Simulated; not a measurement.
# As_F in MgF2 (P4_2/mnm), charge +1, part 2 of 2

How does the lattice of MgF2 (P4_2/mnm) respond to As_F at charge +1, and which states lie at the filling edge? The model is a cell of 72 host atoms with 1 F taken out and 1 As put in.

Plane-wave PAW DFT, PBEsol; relaxation and single points of a defect supercell at fixed charge in a uniform background.

So far: The starting structure; Relaxation, PBEsol.

**2. Relaxation, PBEsol (continued)**

Level of this step: plane-wave PAW DFT, PBEsol; relaxation of all atoms of a defect supercell at fixed charge in a uniform background; PAW set soft_1.

The steps of the relaxation:

```
step  energy less that of the first step (eV)  largest force component (eV/Å)
   1                                   0.0000                          7.8779
   2                                  -4.0755                          3.9764
   3                                  -6.0343                          1.0079
   4                                  -6.7136                          0.2361
   5                                  -6.7636                          0.1533
   6                                  -6.7911                          0.1321
   7                                  -6.8184                          0.1716
   8                                  -6.8413                          0.3614
   9                                  -6.8905                          0.3069
  10                                  -6.8987                          0.6513
  11                                  -7.0086                          0.1866
  12                                  -7.0758                          0.2058
  13                                  -7.0844                          0.1377
  14                                  -7.0874                          0.0471
  15                                  -7.0888                          0.0219
  16                                  -7.0889                          0.0023
```

The atoms that moved most (Å, from the sites as typed, ahead of the random displacement, the mean shift of all atoms taken out):

```
atom      dx      dy      dz  length
As28  -0.642  -0.285  -0.003   0.703
 F12   0.578   0.347   0.000   0.675
Mg25  -0.239   0.450   0.003   0.510
 F35  -0.274   0.249   0.092   0.381
 F29  -0.273   0.248  -0.092   0.381
Mg62   0.217  -0.251  -0.114   0.351
Mg68   0.217  -0.248   0.114   0.349
 F30  -0.127   0.291   0.000   0.318
```

The largest force component ends at 0.0023 eV/Å, within the tolerance of 0.02 eV/Å. The energy fell by 7.09 eV, counted from the randomly displaced start.

Neighbours of As28 at the end:

```
atom  distance (Å)
 F12         1.991
Mg25         2.367
Mg62         2.570
Mg68         2.573
 F29         2.737
 F35         2.742
 F15         2.782
  F9         2.782
```

Among the atoms that came to bonding distance: F12–As28 1.99 Å (from 3.35).

**3. Single point**

Defect states can disperse in a cell of this size, so the energy is taken again at a 2×2×2 shifted mesh, on the relaxed structure. This run also reports how far each state near the gap is spread, and the spin density at the nuclei.

The sampling is now a 2×2×2 shifted mesh.

Input file qp1_M1.point/input.yaml:

```yaml
crystal:
  checkpoint: "../qp1_M1.relax.run"
  host: checkpoint
total_charge: 1
basis:
  ecutwfc: 420
  xc_grid: 2
hamiltonian:
  xc: pbesol
  pseudopotentials: { kind: paw, paw: { folder: soft_1 }, xc_functional: pbe }
kpoints:
  mp_grid: { grid: [2, 2, 2], shift: [0.5, 0.5, 0.5] }
magnetization:
  spin_polarized: true
  initial_magnetization: 1
  spin_locking: { lock_magnetization: hard }
scf:
  occupations: { method: fermi_dirac, width: 0.01 }
  max_iter: 80
output:
  forces: true
  eigenvalues: true
  charged_corrections:
    epsilon: [2.03, 2.03, 2.06]
    static_epsilon: [5.73, 5.73, 4.84]
    defect_position: [0.401731, 0.598269, 0.5]
  eigenstates: { localisation: true }
  populations: true
  efg: {}
checkpoint:
  read: "../qp1_M1.relax.run"
  write: "../qp1_M1.point.run"
  compress: false
  write_wavefunctions: false
  write_every: 100000
```

Run with:

```sh
$ dft run input.yaml --threads 4 --pin off --max-ram 15073MiB --backend cpu --events-out ev --progress --plain --runs-dir out
```

Numbers of over 12 decimals in the logs are rounded to 6 here.

The program printed:

```text
[...]
crystal.checkpoint: the structure is that of <dir>, a `relax` run, at its step 16: its result, under pbesol at a charge of 1 e; 72 atoms read, 0 with a starting moment; crystal.structure_sha256 for this input is
[...]
Crystal: 72 atoms, lattice volume = 791.292 Å³
Basis set: ecut = 420 eV, 15483 PW (Γ), exchange–correlation on 128×128×128 points (8 copies of the dense FFT grid, shifted against one another)
Bands: 364, of which v1, the nominal top of the filled ones, is band 292 counted from 1 (291 counted from 0)
Symmetry: 1 space group operations
[...]
k-points: 4 of 8 (time reversal used)
[...]
Starting moments: Σ|m| = 1 μB on 72 of 72 sites; this step starts from the density that it was given
[...]
iter 1 solved again at ethr=4.53e-8 eV; its pass at ethr=3.10e-3 eV (dr2=2.64e-4 eV) is discarded
[...]
SCF iter   5: F=-88442.093200 eV  HF=-88442.093200 eV  |F-HF|=8.15e-10  |Δ(HF+E_count)|=   2.18e-9  Δρ=2.74e-7 (↑2.54e-7 ↓2.74e-7)  dr2=1.36e-9  dr2_m=2.86e-11  M=1.000 μB ∫|m|=1.064 μB  ethr=1.49e-12  ⟨swp⟩=3.0  Hψ=6816  notcnv=0
SCF 1 converged in 5 iterations: F = -88442.093200 eV  dr2 = 1.36e-9
[...]
SCF converged after 5 iterations
Magnetization: 1.0000 μB (292.0000 up, 291.0000 down)
Absolute magnetization: 1.0627 μB (∫|ρ↑−ρ↓|, with the PAW one-centre terms)
[...]
Per-site moments (μB) at R_I (Å): [(5.316725893646072e-5, 0.815233), (5.539474904522806e-6, 0.813776), (0.00019452, 0.819399), [... 69 left out ...]
Free energy (F): -88442.093200 eV
[...]
Internal energy: -88442.093200 eV  (E = F + TS)
E sigma→0 (E₀):  -88442.093200 eV
Fermi energy:    6.208065 (↑ 6.432772, ↓ 6.208065) eV
[...]
--- Forces (eV/Å), atoms counted from 1 ---
  atom   1  Mg     0.00033773    -0.00010195     0.00094668
  atom   2  Mg     0.00060813    -0.00009196     0.00014294
  [... 9 atoms left out ...]
  atom  12  F      0.00009908    -0.00049175    -0.00195130
  [... 12 atoms left out ...]
  atom  25  Mg    -0.00004542     0.00205455    -0.00095205
  [... 1 atom left out ...]
  atom  27  F      0.00058433     0.00075348    -0.00000633
  atom  28  As     0.00002199    -0.00029269     0.00282726
  [... 4 atoms left out ...]
  atom  33  F      0.00065340    -0.00051559    -0.00020665
  [... 14 atoms left out ...]
  atom  48  F     -0.00092559    -0.00041580    -0.00044478
  [... 13 atoms left out ...]
  atom  62  Mg     0.00086333     0.00094063    -0.00007738
  [... 2 atoms left out ...]
  atom  65  F      0.00092601     0.00110967    -0.00053296
  [... 2 atoms left out ...]
  atom  68  Mg     0.00062799    -0.00079180    -0.00051840
  [... 2 atoms left out ...]
  atom  71  F      0.00069155     0.00142011     0.00078496
  [... 1 atom left out ...]
  max |Σ_I F_I| component: 1.20e-5 eV/Å
--- PAW observables at the nuclei: V_zz in 10²¹ V/m², potentials from the cell's mean, atoms counted from 1 ---
  [... 22 lines on atoms farther from the defect left out ...]
  atom  12  F  V_zz =   +11.721824   η = 0.1330   by run symmetry: allowed
            electrostatic potential = -733.876730 V   contact ρ = 3116.898184 e/Å³   contact ρ_s (e/Å³): all electrons -0.001483, valence +0.016189
  [... 24 lines on atoms farther from the defect left out ...]
  atom  25  Mg V_zz =    -3.056606   η = 0.3207   by run symmetry: allowed
[...]
atom  27  F  V_zz =    -4.289850   η = 0.2508   by run symmetry: allowed
[...]
atom  28  As V_zz =   -79.682886   η = 0.9019   by run symmetry: allowed
[...]
atom  33  F  V_zz =    -4.301641   η = 0.2549   by run symmetry: allowed
[...]
atom  48  F  V_zz =    -4.933628   η = 0.3094   by run symmetry: allowed
[...]
atom  62  Mg V_zz =    +1.033008   η = 0.8926   by run symmetry: allowed
[...]
atom  65  F  V_zz =    -4.857057   η = 0.4497   by run symmetry: allowed
[...]
atom  68  Mg V_zz =    +1.025193   η = 0.8682   by run symmetry: allowed
[...]
atom  71  F  V_zz =    -4.858211   η = 0.4492   by run symmetry: allowed
[...]
F Makov-Payne    = n/a  (the rows are of the electrons' constant alone; dft place-levels tells what screens the charge)
[...]
--- Band table (eV; the first three rows and the last of 8) ---
[...]
[... further k-points left out ...]
--- Löwdin populations: 72 sites ---
  site symbol       q [e]    m [muB]
     0     Mg      8.3428     0.0000
     1     Mg      8.3417     0.0000
  [... 9 atoms left out ...]
    11      F      7.5545     0.0078
  [... 12 atoms left out ...]
    24     Mg      8.3811    -0.0033
  [... 1 atom left out ...]
    26      F      7.7658     0.0042
    27     As     15.1485     0.8414
  [... 4 atoms left out ...]
    32      F      7.7660     0.0041
  [... 14 atoms left out ...]
    47      F      7.7740     0.0008
  [... 13 atoms left out ...]
    61     Mg      8.3735     0.0087
  [... 2 atoms left out ...]
    64      F      7.7682     0.0020
  [... 2 atoms left out ...]
    67     Mg      8.3732     0.0092
  [... 2 atoms left out ...]
    70      F      7.7682     0.0021
  [... 1 atom left out ...]
  spilling = 0.004265 (of n_electrons = 583.000000)
```

It took 3.1 min on 4 threads of Arm Neoverse V1, shared host; peak memory 5.4 GiB; 12 min of CPU time.

Under PBEsol at a 2×2×2 shifted mesh the largest force component on this structure is 0.00 eV/Å.

From eigenstates.tsv, first k-point; energies on the run's zero. The participation number counts the atoms that a state is spread over, of 72; bands count from 0.

```
spin  band  energy (eV)  occupation  participation  largest share on  share
down   285        2.188        1.00           16.7               F24   0.16
down   286        2.205        1.00           20.6               F41   0.12
down   287        2.232        1.00           25.6               F41   0.08
down   288        2.322        1.00           22.2               F41   0.08
down   289        2.427        1.00           28.7               F41   0.06
down   290        5.779        1.00            3.3              As28   0.53
down   291        6.638        0.00            2.6              As28   0.61
down   292        7.654        0.00            3.1              As28   0.54
down   293       10.101        0.00           68.0               F12   0.02
down   294       11.207        0.00           50.7               F51   0.04
down   295       11.322        0.00           54.8               F17   0.04
  up   286        2.199        1.00           22.1               F41   0.11
  up   287        2.227        1.00           24.8               F41   0.09
  up   288        2.318        1.00           21.7               F41   0.08
  up   289        2.422        1.00           28.5               F41   0.07
  up   290        5.439        1.00            2.6              As28   0.60
  up   291        5.542        1.00            3.3              As28   0.53
  up   292        7.322        0.00            3.0              As28   0.55
  up   293       10.084        0.00           68.2               F12   0.02
  up   294       11.195        0.00           50.1               F51   0.04
  up   295       11.307        0.00           54.8               F17   0.04
  up   296       11.403        0.00           55.2                F6   0.04
```

Under PBEsol at the first k-point of a 2×2×2 shifted mesh, the highest filled state is spin down, spread over 3 of 72 atoms, and the lowest empty one, 0.86 eV above it, is spin down, spread over 3 of 72 atoms.

Valence electrons by atom (Löwdin), nearest atoms first, with the excess over far atoms of the same element, which can also hold differences between inequivalent host sites (the log counts sites from 0):

```
atom  distance from the centre (Å)  electrons  excess
As28                          0.70     15.149       -
Mg68                          2.31      8.373   0.031
Mg62                          2.31      8.373   0.031
Mg25                          2.48      8.381   0.039
 F12                          2.68      7.554  -0.220
 F48                          2.71      7.774   0.000
 F71                          2.78      7.768  -0.006
 F65                          2.78      7.768  -0.006
```

The largest moments in the atoms' spheres: As28 0.21, F22 0.02, F34 0.02, F29 0.02, F35 0.02, F15 0.02 μB.

Contact couplings A = (2/3) μ0 ge μB gN μN ρs / (2S h), for each element's most abundant magnetic isotope:

```
atom  isotope  distance from the centre (Å)  contact spin density (e/Å³)  A (MHz)
 F22      19F                          3.00                        0.265    164.9
 F34      19F                          3.00                        0.262    163.3
As28     75As                          0.70                       -0.818    -93.1
 F15      19F                          3.02                        0.144     90.0
  F9      19F                          3.02                        0.139     86.8
 F29      19F                          3.15                        0.119     74.3
 F35      19F                          3.15                        0.113     70.6
 F27      19F                          2.86                       0.0410     25.6
 F33      19F                          2.86                       0.0396     24.7
 F71      19F                          2.78                       0.0291     18.1
```

From the caveats of place-levels on the PBEsol run of this state at a 2×2×2 shifted mesh, each cut to its opening words:

- charge +1 (1 μB): its displacements don't fall off away from the defect: farther atoms stand 0.073 Å off the host's places
- charge +1 (1 μB): flagged: stability check not made

**4. Summary of results**

- charge: +1
- total moment: 1.00 μB, locked in the input
- energy over the lowest state of this charge, uncorrected: 0.07 eV
- energy gained in the first finished relaxation of this state as set up: 7.09 eV, from the randomly displaced start
- largest displacement from the ideal sites: 0.70 Å
- neighbours of As28: F 1.99, Mg 2.37, Mg 2.57, Mg 2.57, F 2.74, F 2.74, F 2.78, F 2.78 Å
- correction by place-levels, image charge and alignment (PBEsol): 0.63 eV
- move of As28 off its site: 0.70 Å
- highest filled state at the first k-point: spin down, spread over 3 of 72 atoms
- lowest empty state at the first k-point: 0.86 eV above it, spin down, spread over 3 of 72 atoms
- largest contact hyperfine coupling: 165 MHz (19F, F22)

**Reading.** At charge +1 the cell relaxes by 7.09 eV from its start (a figure that depends in part on that start) in its first finished relaxation; after the last one (PBEsol) atoms stand up to 0.70 Å from the ideal sites; at the first k-point the highest filled state is spread over 3 of 72 atoms and the lowest empty one lies 0.86 eV above it. place-levels (PBEsol) holds charge +1 at 3 μB (lowest) and 1 μB (0.05 eV over the lowest), and puts (+1/0) at 3.44 eV above the valence top, with a gap of 6.89 eV. Another run of this charge, with another spin or start, lies 0.07 eV lower under PBEsol at a 2×2×2 shifted mesh, a margin that sampling or further relaxation can turn. The energy fell by 7.089 eV from the randomly displaced start; against the sites as typed, As28 ends farthest off, by 0.70 Å, once the mean shift is taken out. As28 ends 0.70 Å from where it was put, so the defect's name tells the start alone. Limits: PBEsol makes the gap too small and tends to spread out bound carriers.

[Logs are printed without paths, hosts, clocks, repeated set-up lines and the standing remarks that a program may print on its own settings, such as how far it seeks lower states.]

[Hosts, paths, dates, database ids (printed as entryN), source tags and the programs' standing remarks are cut or masked in the printed files.]

[A defect's name tells the site on which it was built; relaxed atoms can leave that site.]

[For some hosts the program warned that the k-mesh of the response run may be too coarse for force constants and the static dielectric constant; such warnings are not shown here.]
